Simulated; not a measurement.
# How well the gap of AlN (P6_3mc) can be computed, part 3 of 3

The study climbs from cheap functionals to G0W0 on AlN (P6_3mc) and then asks what each convergence step is worth.

Density functionals, hybrids, G0W0, plane waves, PAW. Known limits of the many-body steps: not at the basis limit; coarse k mesh.

So far. Step 11 (G0W0, 6×6×4 mesh, 268 empty bands, screening to 200 eV): Against the run with 6×6×4 mesh, 124 empty bands, screening to 120 eV, the gap moves by +0.11 eV. Step 12 (G0W0@PBE, 6×6×2 mesh, 124 empty bands, screening to 120 …): Against the run with 6×6×4 mesh, 124 empty bands, screening to 120 eV, the gap moves by +0.016 eV.

The database entry behind the starting cell differs from later determinations by our own check (inner coordinate u about 0.002 short), so it need not match the best structure at ambient conditions.

In doubt: masses and optical values from hybrid runs of this build are listed as unsure (step 13), which bears on the screening that GW takes from such a start.

## Step 13: G0W0@HSE06, 6×6×4 mesh, 124 empty bands, screening to 120 eV

The same correction from a different start measures what one shot leaves open.

This step: G0W0 on HSE06, plane waves, PAW.

input.yaml

```yaml
crystal:
  lattice:
    - [3.113, 0.0, 0.0]
    - [-1.5565, 2.695937082, 0.0]
    - [0.0, 0.0, 4.981]
  atoms:
    - { symbol: Al, position: [0.3333333333, 0.6666666667, 0.0] }
    - { symbol: Al, position: [0.6666666667, 0.3333333333, 0.5] }
    - { symbol: "N", position: [0.3333333333, 0.6666666667, 0.38] }
    - { symbol: "N", position: [0.6666666667, 0.3333333333, 0.88] }
kpoints:
  mp_grid: { grid: [6, 6, 4] }
hamiltonian:
  xc: hse06
  pseudopotentials: { kind: paw, paw: { folder: "./paw" } }
scf:
  occupations: { method: fixed }
gw:
  n_empty_bands: 124
  ecut_chi: 120
  qp_bands: [v2, c2]
  qp_kpoints: band_edges
  screening: { model: contour_deformation }
```

Launch:

```bash
dft run input.yaml --threads 3 --pin off --max-ram 92160MiB --backend cuda --events-out ev --progress --plain --runs-dir out --devices 1 --max-vram 13GiB
```

Numbers of over 12 decimals in the logs are rounded to 6 here.

The log of the run:

```text
GPUs: using 1 of 1 available (devices: 1).
[...]
GPU FFT provider: cuFFT
GPU libraries: cuBLAS 13.8.2, cuFFT 12.4.0, cuSOLVER 12.3.4
Crystal: 4 atoms, lattice volume = 41.803 Å³
Basis set: ecut = 420 eV, 809 PW (Γ)
Bands: 12, of which v1, the nominal top of the filled ones, is band 8 counted from 1 (7 counted from 0)
Symmetry: 12 space group operations
[...]
k-points: 21 of 144 (time reversal used)
[...]
1     9     12.7622    -9.6565    -3.8047   -14.1190  0.8352    13.4223    13.4199  root
     1    10     14.4767    -7.9715    -4.1682   -12.7772  0.8420    15.1166    15.1142  root
[...]
20     7      5.3437   -21.7439     3.0348   -18.4050  0.8072     5.0390     5.0396  root
    20     8      5.3437   -21.7439     3.0348   -18.4050  0.8072     5.0390     5.0396  root
    20     9     15.1022    -6.5009    -4.2800   -11.3187  0.8309    15.6421    15.6400  root
    20    10     15.1022    -6.5009    -4.2800   -11.3187  0.8309    15.6421    15.6400  root
[key lines of the parts left out:]
Free energy (F): -1849.437205 eV
Fermi energy:    6.194256 eV
```

It took 42 s on 1 × NVIDIA H100 80GB HBM3 (shared by 6 runs) with 3 threads of AMD EPYC 7R13 (Zen 3), shared host; peak memory 1.4 GiB.

Numbers from this step:

```yaml
bands_summed: 132
rpa_eps_infinity_on_this_mesh_eigenvalues: 3.574, 3.574, 3.684
plane_waves_in_the_screening_matrix: 135
g0w0_gap_on_the_mesh: 6.444 eV
k_of_the_valence_top: 0, 0, 0
k_of_the_conduction_bottom: 0, 0, 0
starting_gap_on_the_mesh: 5.581 eV
least_direct_g0w0_gap_on_the_computed_points: 6.444 eV
```

Against the run with 6×6×4 mesh, 124 empty bands, screening to 120 eV on PBE, the gap moves by +0.64 eV, while the start moved by +1.37 eV.

## Step 14: G0W0@PBE, 6×6×4 mesh, 124 empty bands, screening to 120 eV, plasmon pole

A plasmon pole stands in for the full frequency dependence of the screening; this run shows what that costs in accuracy.

This step: G0W0 on PBE, plane waves, PAW.

input.yaml, as its differences from that of step 13:

```diff
@@ -13,3 +13,3 @@
 hamiltonian:
-  xc: hse06
+  xc: pbe
   pseudopotentials: { kind: paw, paw: { folder: "./paw" } }
@@ -22,2 +22,2 @@
   qp_kpoints: band_edges
-  screening: { model: contour_deformation }
+  screening: { model: godby_needs }
```

The log of the run:

```text
GPUs: using 1 of 1 available (devices: 1).
[...]
GPU FFT provider: cuFFT
GPU libraries: cuBLAS 13.8.2, cuFFT 12.4.0, cuSOLVER 12.3.4
Crystal: 4 atoms, lattice volume = 41.803 Å³
Basis set: ecut = 420 eV, 809 PW (Γ)
Bands: 12, of which v1, the nominal top of the filled ones, is band 8 counted from 1 (7 counted from 0)
Symmetry: 12 space group operations
[...]
k-points: 21 of 144 (time reversal used)
[...]
1    10     13.8987    -8.2310    -4.3871   -13.5497  0.8251    14.8352    14.8303  root
[...]
20     7      6.3358   -21.7364     3.4282   -17.4712  0.7890     5.4943     5.4988  root
    20     8      6.3358   -21.7364     3.4282   -17.4712  0.7890     5.4943     5.4988  root
    20     9     14.5445    -6.8458    -4.4981   -12.2056  0.8163    15.4108    15.4062  root
    20    10     14.5445    -6.8458    -4.4981   -12.2056  0.8163    15.4108    15.4062  root
[key lines of the parts left out:]
SCF converged after 7 iterations
Free energy (F): -1848.508205 eV
Fermi energy:    7.112566 eV
```

Elapsed: 23 s, on 1 × NVIDIA H100 80GB HBM3 (shared by 6 runs) with 3 threads; peak memory 1.2 GiB; 25 s of CPU time.

Numbers from this step:

* bands summed: 132
* plasmon-pole fit frequency: 22.97 eV
* RPA ε∞ on this mesh (eigenvalues): 4.225, 4.225, 4.374
* plane waves in the screening matrix: 135
* G0W0 gap on the mesh: 5.758 eV
* k of the valence top: 0, 0, 0
* k of the conduction bottom: 0, 0, 0
* starting gap on the mesh: 4.213 eV
* least direct G0W0 gap on the computed points: 5.758 eV

Against the run with 6×6×4 mesh, 124 empty bands, screening to 120 eV, the gap moves by −0.05 eV.

## Step 15: G0W0@PBE, 6×6×4 mesh, 124 empty bands, screening to 120 eV, hard PAW files

Other atomic data (hard PAW) test the pseudisation: the cutoff goes from 420 to 900 eV and the valence electrons from 16 to 32, which opens shells that were frozen.

input.yaml, as its differences from that of step 14:

```diff
@@ -14,3 +14,3 @@
   xc: pbe
-  pseudopotentials: { kind: paw, paw: { folder: "./paw" } }
+  pseudopotentials: { kind: paw, source: dft }
 scf:
@@ -22,2 +22,2 @@
   qp_kpoints: band_edges
-  screening: { model: godby_needs }
+  screening: { model: contour_deformation }
```

The log of the run:

```text
GPUs: using 1 of 1 available (devices: 1).
[...]
GPU FFT provider: cuFFT
GPU libraries: cuBLAS 13.8.2, cuFFT 12.4.0, cuSOLVER 12.3.4
Crystal: 4 atoms, lattice volume = 41.803 Å³
Basis set: ecut = 900 eV, 2587 PW (Γ)
Bands: 20, of which v1, the nominal top of the filled ones, is band 16 counted from 1 (15 counted from 0)
Symmetry: 12 space group operations
[...]
k-points: 21 of 144 (time reversal used)
[...]
1    18     15.5280    -8.1911    -4.4872   -13.5160  0.8211    16.3712    16.3657  root
[...]
20    15      7.9655   -21.7610     3.3577   -17.5013  0.7817     7.0555     7.0635  root
    20    16      7.9655   -21.7610     3.3577   -17.5013  0.7817     7.0555     7.0635  root
    20    17     16.1829    -6.8415    -4.5975   -12.2269  0.8073    16.9768    16.9708  root
    20    18     16.1829    -6.8415    -4.5975   -12.2269  0.8073    16.9768    16.9708  root
[key lines of the parts left out:]
SCF converged after 7 iterations
Free energy (F): -5635.650730 eV
Fermi energy:    8.746617 eV
```

The job ended after 40 s (1 × NVIDIA H100 80GB HBM3 (shared by 6 runs) with 3 threads; peak memory 1.2 GiB; 45 s of CPU time).

Numbers from this step:

```
bands summed                                 : 140
RPA ε∞ on this mesh (eigenvalues)            : 4.261, 4.261, 4.409
plane waves in the screening matrix          : 135
G0W0 gap on the mesh                         : 5.761 eV
k of the valence top                         : 0, 0, 0
k of the conduction bottom                   : 0, 0, 0
starting gap on the mesh                     : 4.221 eV
least direct G0W0 gap on the computed points : 5.761 eV
```

Against the run with 6×6×4 mesh, 124 empty bands, screening to 120 eV, the gap moves by −0.05 eV.

## Step 16: G0W0@LDA, 6×6×4 mesh, 124 empty bands, screening to 120 eV

This step: G0W0 on LDA, plane waves, PAW.

input.yaml, as its differences from that of step 15:

```diff
@@ -13,4 +13,4 @@
 hamiltonian:
-  xc: pbe
-  pseudopotentials: { kind: paw, source: dft }
+  xc: lda
+  pseudopotentials: { kind: paw, paw: { folder: "./paw" } }
 scf:
```

The log of the run:

```text
[...]
GPUs: using 1 of 1 available (devices: 1).
[...]
GPU FFT provider: cuFFT
GPU libraries: cuBLAS 13.8.2, cuFFT 12.4.0, cuSOLVER 12.3.4
Crystal: 4 atoms, lattice volume = 41.803 Å³
Basis set: ecut = 420 eV, 809 PW (Γ)
Bands: 12, of which v1, the nominal top of the filled ones, is band 8 counted from 1 (7 counted from 0)
Symmetry: 12 space group operations
[...]
1    10     13.5024    -8.3073    -4.5024   -13.9650  0.8176    14.6686    14.6576  root
[...]
20     7      6.0309   -21.7005     3.3157   -17.6517  0.7783     5.2926     5.2978  root
    20     8      6.0309   -21.7005     3.3157   -17.6517  0.7783     5.2926     5.2978  root
    20     9     14.1198    -6.9187    -4.6523   -12.6642  0.8039    15.2253    15.2130  root
    20    10     14.1198    -6.9187    -4.6523   -12.6642  0.8039    15.2253    15.2130  root
[key lines of the parts left out:]
SCF converged after 6 iterations
Free energy (F): -1779.695783 eV
Fermi energy:    6.815459 eV
```

Elapsed: 19 s, on 1 × NVIDIA H100 80GB HBM3 (shared by 6 runs) with 3 threads; peak memory 1.1 GiB.

Numbers from this step:

```yaml
bands_summed: 132
rpa_eps_infinity_on_this_mesh_eigenvalues: 4.305, 4.305, 4.449
plane_waves_in_the_screening_matrix: 135
g0w0_gap_on_the_mesh: 5.816 eV
k_of_the_valence_top: 0, 0, 0
k_of_the_conduction_bottom: 0, 0, 0
starting_gap_on_the_mesh: 4.237 eV
least_direct_g0w0_gap_on_the_computed_points: 5.816 eV
```

Against the run with 6×6×4 mesh, 124 empty bands, screening to 120 eV on HSE06, the gap moves by −0.63 eV, while the start moved by −1.34 eV.

## Step 17: The ladder

Times are wall times on 1 × NVIDIA H100 80GB HBM3 (shared by 6 runs) with 3 threads of AMD EPYC 7R13 (Zen 3), shared host, good to a factor of about two. G0W0 rows are gaps on the mesh, lowered by the amount that the mesh misses the start's edges, a rough step that assumes the same correction there.

```csv
level,gap (eV),least direct gap (eV),time
PBE,4.21,4.21,5.8 s
LDA,4.24,4.24,13 s
r2SCAN,4.85,4.85,17 s
HSE06,5.58,5.58,31 s
PBE0,6.31,6.31,32 s
DDH-PBE0,6.06,6.06,33 s
G0W0@PBE (44 empty bands),5.48,-,17 s
G0W0@PBE (124 empty bands),5.81,-,20 s
G0W0@PBE (268 empty bands),5.91,-,18 s
"G0W0@PBE (124 empty bands, 6×6×2)",5.82,-,23 s
G0W0@HSE06 (124 empty bands),6.44,-,42 s
"G0W0@PBE (124 empty bands, plasmon pole)",5.76,-,23 s
"G0W0@PBE (124 empty bands, hard PAW)",5.76,-,40 s
G0W0@LDA (124 empty bands),5.82,-,19 s
```

## Step 18: Adding up the best estimate

```csv
term,eV,running total (eV)
"G0W0 on the mesh, top rung",5.915,5.915
"to the limit, by a line in one over the bands through the two top rungs",+0.100,6.015
```

Changes that are not added in, each against a run with equal bands and cutoff:

```csv
change,eV
the coarser 6×6×2 mesh (change of the correction alone),+0.02
start HSE06,+0.64
plasmon pole in place of full frequency,−0.05
hard PAW files,−0.05
start LDA,+0.01
```

## Step 19: Results

```
PBE gap                     : 4.21 eV, direct
HSE06                       : 5.58 eV
PBE0                        : 6.31 eV
DDH-PBE0                    : 6.06 eV
G0W0, top rung on the mesh  : 5.91 eV
best estimate, G0W0@PBE     : 6.01 eV
GW settings of the top rung : 6×6×4 mesh, 268 empty bands, screening to 200 eV
known limits                : one-shot GW, static lattice
```

In words: The best estimate for G0W0@PBE is 6.01 eV, direct on the mesh, against 4.21 eV at the start. The pair of rungs below gives a limit +0.001 eV away. Of the changes left open the largest, +0.64 eV, comes from starting at HSE06. Among the functionals DDH-PBE0 comes nearest: +0.05 eV from the estimate. That ranking leans on the start chosen for G0W0. The RPA ε∞ on the GW mesh averages 4.3 against 4.5 from perturbation theory, which takes a denser mesh of its own and holds the xc response as well. All runs took 6.2 min, 54 % of it in G0W0.

[Paths, hosts, dates, memory and timing lines, banners, echoed tables and standing remarks are left out of the program output.]

[Logs are printed without paths, hosts, clocks, repeated set-up lines and the standing remarks that a program may print on its own settings, such as how far it seeks lower states.]

[Runs of the session that timed out or met a known fault of the program may be left out.]

[Cells called generated may have been cut or substituted from an entry of the Crystallography Open Database or the Materials Project.]

[Hosts, paths, dates, database ids (printed as entryN), source tags and the programs' standing remarks are cut or masked in the printed files.]
